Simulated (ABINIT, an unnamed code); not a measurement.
# A GW chain in ABINIT: TaAlO4 (Cmmm), part 2 of 3

How does a plane-wave GW calculation on TaAlO4 (Cmmm) run from the first input to the gap?

ABINIT 10.8.3; LDA and many-body steps on it, plane waves. Known limits of the many-body steps: not at the basis limit; no spin-orbit coupling; coarse k mesh.

So far. Step 2 (Ground state): The gap is direct, at Γ.

## (3) Bands along the symmetry lines

Level of this step: DFT, LDA, plane waves, norm-conserving pseudopotentials (ABINIT).

Levels along a band path, at the cheap level, show where the edges lie and whether the meshes to come will hold them.

run.abi

```
acell 3*1.0 Angstrom
rprim 
  3.224356000000 -3.279989000000 0.000000000000
  3.224356000000 3.279989000000 0.000000000000
  0.000000000000 0.000000000000 3.013948000000
ntypat 3
znucl 73 13 8
natom 6
typat 1 2 3 3 3 3
xred 
  0.000000000000 0.000000000000 0.000000000000
  0.500000000000 0.500000000000 0.500000000000
  0.691802000000 0.691802000000 0.000000000000
  0.798437000000 0.201563000000 0.500000000000
  0.201563000000 0.798437000000 0.500000000000
  0.308198000000 0.308198000000 0.000000000000
pp_dirpath "pseudos"
pseudos "Ta.upf, Al.upf, O.upf"
ecut 36
iscf -2
irdden 1
kptopt 0
nkpt 92
kpt 
  0.00000000 0.00000000 0.00000000
  -0.06250000 0.06250000 0.00000000
  -0.12500000 0.12500000 0.00000000
  -0.18750000 0.18750000 0.00000000
  -0.25000000 0.25000000 0.00000000
  -0.31250000 0.31250000 0.00000000
  -0.37500000 0.37500000 0.00000000
  -0.43750000 0.43750000 0.00000000
  -0.50000000 0.50000000 0.00000000
  -0.49894891 0.50105109 0.00000000
  -0.49789781 0.50210219 0.00000000
  -0.49684672 0.50315328 0.00000000
  -0.49579562 0.50420438 0.00000000
  -0.49474453 0.50525547 0.00000000
  -0.49369344 0.50630656 0.00000000
  -0.49264234 0.50735766 0.00000000
  -0.49159125 0.50840875 0.00000000
  0.49159125 0.49159125 0.00000000
  0.43014234 0.43014234 0.00000000
  0.36869344 0.36869344 0.00000000
  0.30724453 0.30724453 0.00000000
  0.24579562 0.24579562 0.00000000
  0.18434672 0.18434672 0.00000000
  0.12289781 0.12289781 0.00000000
  0.06144891 0.06144891 0.00000000
  0.00000000 0.00000000 0.00000000
  0.00000000 0.00000000 0.06250000
  0.00000000 0.00000000 0.12500000
  0.00000000 0.00000000 0.18750000
  0.00000000 0.00000000 0.25000000
  0.00000000 0.00000000 0.31250000
  0.00000000 0.00000000 0.37500000
  0.00000000 0.00000000 0.43750000
  0.00000000 0.00000000 0.50000000
  0.06144891 0.06144891 0.50000000
  0.12289781 0.12289781 0.50000000
  0.18434672 0.18434672 0.50000000
  0.24579562 0.24579562 0.50000000
  0.30724453 0.30724453 0.50000000
  0.36869344 0.36869344 0.50000000
  0.43014234 0.43014234 0.50000000
  0.49159125 0.49159125 0.50000000
  -0.49159125 0.50840875 0.50000000
  -0.49264234 0.50735766 0.50000000
  -0.49369344 0.50630656 0.50000000
  -0.49474453 0.50525547 0.50000000
  -0.49579562 0.50420438 0.50000000
  -0.49684672 0.50315328 0.50000000
  -0.49789781 0.50210219 0.50000000
  -0.49894891 0.50105109 0.50000000
  -0.50000000 0.50000000 0.50000000
  -0.50000000 0.50000000 0.43750000
  -0.50000000 0.50000000 0.37500000
  -0.50000000 0.50000000 0.31250000
  -0.50000000 0.50000000 0.25000000
  -0.50000000 0.50000000 0.18750000
  -0.50000000 0.50000000 0.12500000
  -0.50000000 0.50000000 0.06250000
  -0.50000000 0.50000000 0.00000000
  0.00000000 0.00000000 0.00000000
  0.00000000 0.06250000 0.00000000
  0.00000000 0.12500000 0.00000000
  0.00000000 0.18750000 0.00000000
  0.00000000 0.25000000 0.00000000
  0.00000000 0.31250000 0.00000000
  0.00000000 0.37500000 0.00000000
  0.00000000 0.43750000 0.00000000
  0.00000000 0.50000000 0.00000000
  0.00000000 0.50000000 0.06250000
  0.00000000 0.50000000 0.12500000
  0.00000000 0.50000000 0.18750000
  0.00000000 0.50000000 0.25000000
  0.00000000 0.50000000 0.31250000
  0.00000000 0.50000000 0.37500000
  0.00000000 0.50000000 0.43750000
  0.00000000 0.50000000 0.50000000
  0.00000000 0.43750000 0.50000000
  0.00000000 0.37500000 0.50000000
  0.00000000 0.31250000 0.50000000
  0.00000000 0.25000000 0.50000000
  0.00000000 0.18750000 0.50000000
  0.00000000 0.12500000 0.50000000
  0.00000000 0.06250000 0.50000000
  0.00000000 0.00000000 0.50000000
  -0.06250000 0.06250000 0.50000000
  -0.12500000 0.12500000 0.50000000
  -0.18750000 0.18750000 0.50000000
  -0.25000000 0.25000000 0.50000000
  -0.31250000 0.31250000 0.50000000
  -0.37500000 0.37500000 0.50000000
  -0.43750000 0.43750000 0.50000000
  -0.50000000 0.50000000 0.50000000
istwfk *1
nband 27
nbdbuf 2
tolwfr 1e-08
nstep 40
prtwf 0
prtvol 0
indata_prefix "in"
outdata_prefix "out"
tmpdata_prefix "tmp"
```

Run with:

```sh
> OMP_NUM_THREADS=1 mpirun -n 4 abinit run.abi > log
```

Numbers of over 12 decimals in the logs are rounded to 6 here.

What it wrote:

```text
.Version 10.8.3 of ABINIT. v10.8.2 released Aug 2026.

 Symmetries : space group Cm m m (# 65); Bravais oC (1-face-center ortho.)
[... echo of the input left out ...]
== DATASET  1 ==================================================================
-   mpi_nproc: 4, omp_nthreads: 1 (-1 if OMP is not activated)

--- !DatasetInfo
iteration_state: {dtset: 1, }
dimensions: {natom: 6, nkpt: 92, mband: 27, nsppol: 1, nspinor: 1, nspden: 1, mpw: 4468, }
cutoff_energies: {ecut:  36.0, pawecutdg:  -1.0, }
electrons: {nelect:   4.00000000E+01, charge:   0.00000000E+00, occopt:   1.00000000E+00, tsmear:   1.00000000E-02, }

 Real(R)+Recip(G) space primitive vectors, cartesian coordinates (Bohr,Bohr^-1):
 R(1)=  6.0931498 -6.1982809  0.0000000  G(1)=  0.0820594 -0.0806675  0.0000000
 R(2)=  6.0931498  6.1982809  0.0000000  G(2)=  0.0820594  0.0806675  0.0000000
 R(3)=  0.0000000  0.0000000  5.6955363  G(3)=  0.0000000  0.0000000  0.1755761
 Unit cell volume ucvol=  4.3020725E+02 bohr^3
 Angles (23,13,12)=  9.00000000E+01  9.00000000E+01  9.09801013E+01 degrees

 getcut: wavevector=  0.0000  0.0000  0.0000  ngfft=  48  48  32
         ecut(hartree)=     36.000   => boxcut(ratio)=   2.04496

--- Pseudopotential description ------------------------------------------------
- Ta Generated using ONCVPSP code by D. R. Hamann
- 73.00000  13.00000  180309                  znucl, zion, pspdat
12 -1012 3 -1 1432                            pspcod,pspxc,lmax,lloc,mmax
     nproj     2     2     2     2
  pspatm : epsatm=   21.65286212
         --- l  ekb(1:nproj) -->
             0   11.831622    1.485322
             1    5.658098    0.820586
             2    1.819325    0.225059
[...]
pspatm: atomic psp has been read  and splines computed

- Al Generated using ONCVPSP code by D. R. Hamann
- 13.00000   3.00000  180309                  znucl, zion, pspdat
12 -1012 2 -1 1854                            pspcod,pspxc,lmax,lloc,mmax
     nproj     2     2     2     0
  pspatm : epsatm=    0.57439143
         --- l  ekb(1:nproj) -->
[...]
pspatm: atomic psp has been read  and splines computed

- O Generated using ONCVPSP code by D. R. Hamann
-  8.00000   6.00000  201201                  znucl, zion, pspdat
12 -1012 2 -1 926                             pspcod,pspxc,lmax,lloc,mmax
     nproj     2     2     1     0
  pspatm : epsatm=    6.27558587
         --- l  ekb(1:nproj) -->
[...]
2   -1.033686
 pspatm: atomic psp has been read  and splines computed

--------------------------------------------------------------------------------

================================================================================
 prteigrs : about to open file out_EIG
 Non-SCF case, kpt    1 (  0.00000  0.00000  0.00000), residuals and eigenvalues=
  5.18E-09  9.15E-09  7.99E-09  9.43E-09  2.26E-09  1.86E-09  6.28E-09  3.95E-09
[...]
Non-SCF case, kpt   92 ( -0.50000  0.50000  0.50000), residuals and eigenvalues=
[...]
3.8700E-02  4.9039E-02  1.2225E-01  1.4809E-01  1.5783E-01  1.5920E-01
  1.6930E-01  1.8222E-01  3.2771E-01  3.3280E-01  3.7009E-01  5.0397E-01
[...]
--- !ResultsGS
iteration_state: {dtset: 1, }
comment   : Summary of ground state results
lattice_vectors:
- [  6.0931498,  -6.1982809,   0.0000000, ]
- [  6.0931498,   6.1982809,   0.0000000, ]
- [  0.0000000,   0.0000000,   5.6955363, ]
lattice_lengths: [   8.69167,    8.69167,    5.69554, ]
lattice_angles: [ 90.000,  90.000,  90.980, ] # degrees, (23, 13, 12)
lattice_volume:   4.3020725E+02
convergence: {deltae:  0.000E+00, res2:  0.000E+00, residm:  1.000E-08, diffor:  0.000E+00, }
etotal    :  -1.33900333E+02
entropy   :   0.00000000E+00
fermie    :   2.06010108E-01
cartesian_stress_tensor: null
pressure_GPa: null
xred      :
- [  0.0000E+00,   0.0000E+00,   0.0000E+00, Ta]
- [  5.0000E-01,   5.0000E-01,   5.0000E-01, Al]
- [  6.9180E-01,   6.9180E-01,   0.0000E+00,  O]
- [  7.9844E-01,   2.0156E-01,   5.0000E-01,  O]
- [  2.0156E-01,   7.9844E-01,   5.0000E-01,  O]
- [  3.0820E-01,   3.0820E-01,   0.0000E+00,  O]
cartesian_forces: null
force_length_stats: {min: null, max: null, mean: null, }

 Integrated electronic density in atomic spheres:
 ------------------------------------------------
 Atom  Sphere_radius  Integrated_density
[...]
================================================================================

 ----iterations are completed or convergence reached----

 Mean square residual over all n,k,spin=   59.700E-10; max=  99.998E-10
 reduced coordinates (array xred) for    6 atoms
[...]
cartesian coordinates (angstrom) at end:
    1      0.000000     0.000000     0.000000
    2      3.224356     0.000000     1.506974
    3      4.461232     0.000000     0.000000
    4      3.224356    -1.957740     1.506974
    5      3.224356     1.957740     1.506974
    6      1.987480     0.000000     0.000000
 length scales=  1.889726125908  1.889726125908  1.889726125908 bohr
              =  1.000000000000  1.000000000000  1.000000000000 angstroms
 prteigrs : about to open file out_EIG
 Eigenvalues (hartree) for nkpt=  92  k points:
 kpt#   1, nband= 27, wtk=  1.00000, kpt=  0.0000  0.0000  0.0000 (reduced coord)
[...]
kpt#   2, nband= 27, wtk=  1.00000, kpt= -0.0625  0.0625  0.0000 (reduced coord)
[...]
kpt#   3, nband= 27, wtk=  1.00000, kpt= -0.1250  0.1250  0.0000 (reduced coord)
[...]
kpt#  91, nband= 27, wtk=  1.00000, kpt= -0.4375  0.4375  0.5000 (reduced coord)
[...]
0.53313    0.53341    0.59692
 kpt#  92, nband= 27, wtk=  1.00000, kpt= -0.5000  0.5000  0.5000 (reduced coord)
[...]
-0.02075   -0.01913   -0.01621    0.03144    0.03870    0.04904    0.12225    0.14809
   0.15783    0.15920    0.16930    0.18222    0.32771    0.33280    0.37009    0.50397
   0.53166    0.53457    0.59148

== END DATASET(S) ==============================================================
================================================================================

 -outvars: echo values of variables after computation  --------
            nband          27
             nkpt          92
          spgroup          65
 [... the other variables as echoed above ...]

 Calculation completed.
```

This step gave:

```
gap                        : 1.715 eV
k of the valence top       : 0, 0, 0
k of the conduction bottom : 0, 0, 0
least direct gap           : 1.715 eV
```

The gap is 1.715 eV, as in the run before at this level.

The electronic bands at the labelled points (eV, zero at the top of the highest filled band):

| point | band 17 | band 18 | band 19 | band 20 | band 21 | band 22 | band 23 | band 24 |
| --- | --- | --- | --- | --- | --- | --- | --- | --- |
| Γ | -1.27 | -0.54 | -0.52 | 0.00 | 1.72 | 4.02 | 4.75 | 5.54 |
| halfway | -1.83 | -1.62 | -0.80 | -0.50 | 2.04 | 4.05 | 4.91 | 6.86 |
| Y | -1.71 | -1.41 | -1.21 | -1.07 | 2.04 | 4.09 | 5.10 | 6.41 |
| halfway | -1.71 | -1.41 | -1.21 | -1.07 | 2.04 | 4.09 | 5.10 | 6.42 |
| C0 | -1.71 | -1.42 | -1.20 | -1.07 | 2.04 | 4.09 | 5.10 | 6.42 |
| jump to Σ0 | -1.71 | -1.42 | -1.20 | -1.07 | 2.04 | 4.09 | 5.10 | 6.42 |
| halfway | -1.85 | -1.45 | -1.00 | -0.47 | 1.90 | 3.87 | 4.75 | 6.58 |
| Γ | -1.27 | -0.54 | -0.52 | 0.00 | 1.72 | 4.02 | 4.75 | 5.54 |
| halfway | -2.32 | -1.02 | -0.80 | -0.66 | 3.21 | 4.18 | 4.30 | 7.53 |
| Z | -2.60 | -2.54 | -1.04 | -0.92 | 4.04 | 4.32 | 4.38 | 8.06 |
| halfway | -2.12 | -1.94 | -1.57 | -0.84 | 3.43 | 3.70 | 4.40 | 8.42 |
| A0 | -1.31 | -1.27 | -1.00 | -0.65 | 3.31 | 3.45 | 4.46 | 8.11 |
| jump to E0 | -1.31 | -1.27 | -1.00 | -0.65 | 3.31 | 3.45 | 4.46 | 8.11 |
| halfway | -1.31 | -1.27 | -1.00 | -0.65 | 3.31 | 3.45 | 4.46 | 8.11 |
| T | -1.31 | -1.27 | -1.00 | -0.65 | 3.31 | 3.45 | 4.46 | 8.11 |
| halfway | -1.64 | -1.46 | -1.11 | -0.94 | 3.33 | 3.56 | 4.24 | 7.65 |
| Y | -1.71 | -1.41 | -1.21 | -1.07 | 2.04 | 4.09 | 5.10 | 6.41 |
| jump to Γ | -1.27 | -0.54 | -0.52 | 0.00 | 1.72 | 4.02 | 4.75 | 5.54 |
| halfway | -1.48 | -1.42 | -0.76 | -0.26 | 1.89 | 3.94 | 4.68 | 6.34 |
| S | -2.19 | -1.50 | -0.86 | -0.71 | 2.05 | 3.84 | 4.59 | 7.56 |
| halfway | -2.35 | -1.69 | -0.90 | -0.87 | 3.30 | 3.69 | 4.07 | 7.55 |
| R | -2.09 | -2.03 | -1.60 | -0.86 | 3.31 | 3.53 | 4.46 | 8.38 |
| halfway | -2.14 | -2.13 | -1.76 | -1.04 | 3.70 | 3.98 | 4.39 | 8.44 |
| Z | -2.60 | -2.54 | -1.04 | -0.92 | 4.04 | 4.32 | 4.38 | 8.06 |
| halfway | -1.99 | -1.65 | -1.13 | -1.02 | 3.65 | 3.85 | 4.43 | 8.20 |
| T | -1.31 | -1.27 | -1.00 | -0.65 | 3.31 | 3.45 | 4.46 | 8.11 |

## (4) Empty states on the mesh, 2×2×4 mesh, 131 bands

The sums over transitions need many empty states on a uniform mesh; this step solves for them.

run.abi

```
acell 3*1.0 Angstrom
rprim 
  3.224356000000 -3.279989000000 0.000000000000
  3.224356000000 3.279989000000 0.000000000000
  0.000000000000 0.000000000000 3.013948000000
ntypat 3
znucl 73 13 8
natom 6
typat 1 2 3 3 3 3
xred 
  0.000000000000 0.000000000000 0.000000000000
  0.500000000000 0.500000000000 0.500000000000
  0.691802000000 0.691802000000 0.000000000000
  0.798437000000 0.201563000000 0.500000000000
  0.201563000000 0.798437000000 0.500000000000
  0.308198000000 0.308198000000 0.000000000000
pp_dirpath "pseudos"
pseudos "Ta.upf, Al.upf, O.upf"
ecut 36
ngkpt 2 2 4
nshiftk 1
shiftk 0 0 0
kptopt 1
chksymbreak 0
irdden 1
istwfk *1
nband 131
prtvol 0
optdriver 6
gwr_task "HDIAGO"
paral_kgb 0
occopt 1
indata_prefix "in"
outdata_prefix "out"
tmpdata_prefix "tmp"
```

What it wrote:

```text
[banner, memory and clock lines left out]
.Version 10.8.3 of ABINIT. v10.8.2 released Aug 2026.

 Symmetries : space group Cm m m (# 65); Bravais oC (1-face-center ortho.)
[... echo of the input left out ...]
== DATASET  1 ==================================================================
-   mpi_nproc: 4, omp_nthreads: 1 (-1 if OMP is not activated)

--- !DatasetInfo
iteration_state: {dtset: 1, }
dimensions: {natom: 6, nkpt: 9, mband: 131, nsppol: 1, nspinor: 1, nspden: 1, mpw: 4468, }
cutoff_energies: {ecut:  36.0, pawecutdg:  -1.0, }
electrons: {nelect:   4.00000000E+01, charge:   0.00000000E+00, occopt:   1.00000000E+00, tsmear:   1.00000000E-02, }

.Using double precision arithmetic; gwpc =  8

- Reading GS density from: in_DEN

--- Pseudopotential description ------------------------------------------------
- Ta Generated using ONCVPSP code by D. R. Hamann
- 73.00000  13.00000  180309                  znucl, zion, pspdat
12 -1012 3 -1 1432                            pspcod,pspxc,lmax,lloc,mmax
     nproj     2     2     2     2
  pspatm : epsatm=   21.65286212
         --- l  ekb(1:nproj) -->
             0   11.831622    1.485322
             1    5.658098    0.820586
             2    1.819325    0.225059
[...]
pspatm: atomic psp has been read  and splines computed

- Al Generated using ONCVPSP code by D. R. Hamann
- 13.00000   3.00000  180309                  znucl, zion, pspdat
12 -1012 2 -1 1854                            pspcod,pspxc,lmax,lloc,mmax
     nproj     2     2     2     0
  pspatm : epsatm=    0.57439143
         --- l  ekb(1:nproj) -->
[...]
pspatm: atomic psp has been read  and splines computed

- O Generated using ONCVPSP code by D. R. Hamann
-  8.00000   6.00000  201201                  znucl, zion, pspdat
12 -1012 2 -1 926                             pspcod,pspxc,lmax,lloc,mmax
     nproj     2     2     1     0
  pspatm : epsatm=    6.27558587
         --- l  ekb(1:nproj) -->
             0    6.026028    0.816167
             1   -4.798959   -1.172522
             2   -1.033686
 pspatm: atomic psp has been read  and splines computed

   1.89318388E+03                                ecore*ucvol(ha*bohr**3)

 Total charge density [el/Bohr^3]
)     Maximum=    9.5427E-01  at reduced coord.    0.2500    0.8333    0.5000
)     Minimum=    9.2839E-04  at reduced coord.    0.5000    0.5000    0.5000
   Integrated=    4.0000E+01

 === KS gaps after direct diagonalization ===
 Direct band gap semiconductor
 Fundamental gap:     1.715 (eV)
   VBM:     5.606 (eV) at k: [ 0.0000E+00,  0.0000E+00,  0.0000E+00]
   CBM:     7.321 (eV) at k: [ 0.0000E+00,  0.0000E+00,  0.0000E+00]
 Direct gap:         1.715 (eV) at k: [ 0.0000E+00,  0.0000E+00,  0.0000E+00]

== END DATASET(S) ==============================================================

 -outvars: echo values of variables after computation  --------
           etotal      0.0000000000E+00
            nband         131
             nkpt           9
          spgroup          65
 [... the other variables as echoed above ...]

 Calculation completed.
```

This step gave:

```
gap                                                           : 1.715 eV
k of the valence top                                          : 0, 0, 0
k of the conduction bottom                                    : 0, 0, 0
least direct gap                                              : 1.715 eV
k points computed                                             : 9
lowest point of the top converged band, above the valence top : 69.2128 eV
```

On this mesh the gap is 1.715 eV.

## (5) Screening, 2×2×4 mesh, 123 bands, screening to 176.9 eV

The RPA dielectric matrix is built and inverted for each q.

This step: RPA screening on LDA, plane waves, norm-conserving pseudopotentials.

run.abi: that of step 4 with these lines changed.

```diff
@@ -24,10 +24,11 @@
 chksymbreak 0
-irdden 1
 istwfk *1
-nband 131
-prtvol 0
-optdriver 6
-gwr_task "HDIAGO"
-paral_kgb 0
 occopt 1
+irdwfk 1
+optdriver 3
+nband 123
+ecuteps 6.5
+inclvkb 2
+awtr 1
+symchi 1
 indata_prefix "in"
```

What it wrote:

```text
.Version 10.8.3 of ABINIT. v10.8.2 released Aug 2026.

 Symmetries : space group Cm m m (# 65); Bravais oC (1-face-center ortho.)
[... echo of the input left out ...]
== DATASET  1 ==================================================================
-   mpi_nproc: 4, omp_nthreads: 1 (-1 if OMP is not activated)

--- !DatasetInfo
iteration_state: {dtset: 1, }
dimensions: {natom: 6, nkpt: 9, mband: 123, nsppol: 1, nspinor: 1, nspden: 1, mpw: 4468, }
cutoff_energies: {ecut:  36.0, pawecutdg:  -1.0, }
electrons: {nelect:   4.00000000E+01, charge:   0.00000000E+00, occopt:   1.00000000E+00, tsmear:   1.00000000E-02, }

 SCREENING: Calculation of the susceptibility and dielectric matrices

 Based on a program developped by R.W. Godby, V. Olevano, G. Onida, and L. Reining.
 Incorporated in ABINIT by V. Olevano, G.-M. Rignanese, and M. Torrent.
.Using double precision arithmetic ; gwpc =  8

[... cell and pseudopotentials left out ...]
--------------------------------------------------------------------------------

 ==== K-mesh for the wavefunctions ====
 Number of points in the irreducible wedge :     9
[... list of points left out ...]
 Together with  8 symmetry operations and time-reversal symmetry
 yields    16 points in the full Brillouin Zone.

 ==== Q-mesh for the screening function ====
 Number of points in the irreducible wedge :     9
[... list of points left out ...]
 Together with  8 symmetry operations and time-reversal symmetry
 yields    16 points in the full Brillouin Zone.

 setmesh: FFT mesh size selected  =    36x   36x   24
          total number of points  =        31104

 vcoul_init : cutoff-mode = AUXILIARY_FUNCTION
 q-points for optical limit:   1
     1)      0.000010    0.000020    0.000030

- screening: taking advantage of time-reversal symmetry
- Maximum band index for partially occupied states nbvw = 20
- Remaining bands to be divided among processors   nbcw = 103
- Number of bands treated by each node ~25

 Number of electrons calculated from density =   40.0000; Expected =   40.0000
 average of density, n =  0.092978
 r_s =    1.3693
 omega_plasma =   29.4135 [eV]

 calculating chi0 at frequencies [eV] :
  1    0.000000E+00    0.000000E+00
  2    0.000000E+00    2.941350E+01

--------------------------------------------------------------------------------
  q-point number  1        q = ( 0.000000, 0.000000, 0.000000) [r.l.u.]
--------------------------------------------------------------------------------
[... chi0 elements left out ...]
 For q-point:  0.000010 0.000020 0.000030
  dielectric constant =   5.4600
  dielectric constant without local fields =   5.8941

  Average fulfillment of the sum rule on Im[epsilon] for q-point    1 :     67.69  [%]
[... wings left out ...]
  q-point number  2        q = ( 0.500000, 0.000000, 0.000000) [r.l.u.]
--------------------------------------------------------------------------------
[... chi0 elements left out ...]
  Average fulfillment of the sum rule on Im[epsilon] for q-point    2 :     75.92  [%]

 [... 7 further q-points ...]
```

This step gave:

| Property | Result |
| --- | --- |
| ε∞ with local fields, on this mesh, along the program's q direction | 5.46 |
| the same without local fields | 5.894 |
| plasma frequency | 29.41 eV |
| plane waves in the screening matrix | 319 |

Local fields lower ε∞ by 7 %. On a Γ-centred mesh this coarse the value itself is usually too large, while a short band sum pulls it down.

(Part 2 of 3 ends here.)

[Paths, hosts, dates, memory and timing lines, banners, echoed tables and standing remarks are left out of the program output.]

[Logs are printed without paths, hosts, clocks, repeated set-up lines and the standing remarks that a program may print on its own settings, such as how far it seeks lower states.]

[Runs of the session that timed out or met a known fault of the program may be left out.]

[Hosts, paths, dates, database ids (printed as entryN), source tags and the programs' standing remarks are cut or masked in the printed files.]

[G0W0 gaps are taken among the corrected bands and points alone; a level outside them can change the order at an edge.]

[Where the unnamed code stands beside ABINIT at settings called matched, ABINIT's density can come from a denser mesh and the files from another edition; pairs whose starting gaps differed by over 0.03 eV were left out, so agreement reads better than it is.]
